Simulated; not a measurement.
## Collinear magnetic orders of CoPd3: cost of one run

PBEsol; plane-wave spin-polarised DFT, collinear, default PAW files, self-consistent single point. The cell holds 16 atoms.

This order needs a doubled cell of 16 atoms.

File input.yaml:

```yaml
crystal:
  lattice:
    - [5.4929139719, 0.0, 0.0]
    - [-5.492913972, 9.514006081, 0.0]
    - [0.0, 0.0, 4.465216]
  atoms:
    - { symbol: Co, position: [0.66666667, 0.166666665, 0.25], spin: 2.0 }
    - { symbol: Co, position: [0.66666667, 0.666666665, 0.25], spin: -2.0 }
    - { symbol: Co, position: [0.33333333, 0.333333335, 0.75], spin: 2.0 }
[... 7 atom lines left out ...]
    - { symbol: Pd, position: [0.660448, 0.415112, 0.25] }
    - { symbol: Pd, position: [0.660448, 0.915112, 0.25] }
    - { symbol: Pd, position: [0.169776, 0.415112, 0.25] }
    - { symbol: Pd, position: [0.169776, 0.915112, 0.25] }
    - { symbol: Pd, position: [0.169776, 0.169776, 0.25] }
    - { symbol: Pd, position: [0.169776, 0.669776, 0.25] }
magnetization:
  spin_polarized: true
kpoints:
  mp_grid: { grid: [10, 5, 10] }
hamiltonian:
  xc: pbesol
scf:
  occupations: { method: fermi_dirac, width: 0.05 }
  lower_state_search: "off"
checkpoint:
  write: ground.run
  compress: false
  write_wavefunctions: false
  write_every: 100000
```

Started as:

```
$ dft run input.yaml --threads 4 --pin off --max-ram 8192MiB --backend cpu --events-out ev --progress --plain --runs-dir out
```

The cutoff in use is 420 eV. For reference, a run of the same kind (8 atoms, 84 k-points, 88 bands, 2,301 plane waves and two spins; 18 SCF cycles) took 44 s and 1.3 GiB on the same hardware.

Q: Estimate wall time and peak memory on 4 threads of Arm Neoverse V1, shared host.

A cutoff of 420 eV is a sphere of radius 10.5 Å⁻¹, so a cell of 233 Å³ holds about V·G³/6π² = 4,560 plane waves. Symmetry cuts the 10×5×10 mesh from 500 to 108 points. The run has 108 k-points, 176 bands, 4,583 plane waves and two spins. Taking the work of a cycle as k-points × spins × bands × plane waves, that is 5.1 times the reference, or 3.8 min at the reference's 18 cycles. The run needed 25 SCF cycles, which makes it about 5.2 min. One copy of the wavefunctions takes 2.6 GiB at 16 bytes a coefficient, against 0.51 GiB in the reference; grids, projectors and work arrays come on top. Measured: about 5.7 min, with a peak of 5 GiB. The estimate holds within 25 %.

[Logs and program files are shortened in this print: banners, set-up blocks, solver, clock and traceback lines can be left out without a mark of their own.]

[Logs are printed without paths, hosts, clocks, repeated set-up lines and the standing remarks that a program may print on its own settings, such as how far it seeks lower states.]

[Hosts, paths, dates, database ids (printed as entryN), source tags and the programs' standing remarks are cut or masked in the printed files.]

[Where a cell is said to come from a database of computed structures, the database is the Materials Project.]
